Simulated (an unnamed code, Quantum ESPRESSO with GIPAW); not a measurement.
# CH4N2O: working out the 17O quadrupolar coupling

A plane-wave PAW calculation (PBEsol, the unnamed code) gives this electric field gradient, in 10²¹ V/m² and Cartesian axes, at one O site of CH4N2O (atom 1; bound to C; site symmetry 4mm):

```
     -4.4909        0.0000        0.0000
      0.0000       -4.4909        0.0000
      0.0000        0.0000        8.9818
```

17O has spin 5/2, Q = -0.02558 barn and |γ|/2π = 5.7742 MHz/T. The cell is the P4/nmm form of a database entry, atoms relaxed, static and at 0 K. The PAW files were made for PBE.

**Task.** Find C_Q, η_Q and ν_Q, and the shift and width of the central transition under fast MAS at 11.7 T and 18.8 T.

1. The tensor is symmetric and traceless. Its eigenvalues, ordered by size, are V_xx = -4.4909, V_yy = -4.4909 and V_zz = 8.9818.

2. η_Q = (V_xx − V_yy)/V_zz = 0.000.

3. C_Q = eQV_zz/h. One unit of 10²¹ V/m² with one barn gives 24.18 MHz, so C_Q = 24.18 × −0.02558 × 8.9818 = -5.555 MHz. A spectrum shows its size, not its sign.

4. ν_Q = 3C_Q/[2I(2I−1)] = 0.833 MHz in size, and P_Q = |C_Q|√(1 + η²/3) = 5.555 MHz.

5. The resonances lie at ν0 = 67.56 and 108.56 MHz, so ν_Q/ν0 is 0.012 at most and second order holds. The centre of gravity moves by δ_Q = −(3/40)(P_Q/ν0)² F × 10⁶ ppm, with F = [I(I+1) − 3/4]/[I²(2I−1)²] = 0.08: -40.6 ppm at 11.7 T and -15.7 ppm at 18.8 T.

6. Summing the second-order term over orientations gives a full width of 86.9 ppm (5.9 kHz) and 33.7 ppm (3.7 kHz). In ppm both fall as 1/B²: (11.7/18.8)² = 0.387. The spinning rate must pass the static width for this shape to show cleanly.

Cost of the run (unnamed code, SCF and fields at the nuclei, PBEsol, H4CN2O, 16 atoms, k-mesh 4×4×3, cutoff 420 eV): 1.2 s of wall time on 4 threads of Arm Neoverse V2, shared host.

[Banner, clock, file and message-heading lines were taken out of the pw.x and gipaw.x logs.]

[Logs are printed without paths, hosts, clocks, repeated set-up lines and the standing remarks that a program may print on its own settings, such as how far it seeks lower states.]

[Hosts, paths, dates, database ids (printed as entryN), source tags and the programs' standing remarks are cut or masked in the printed files.]

[This study's Quantum ESPRESSO runs used a patched development version (8.0dev).]
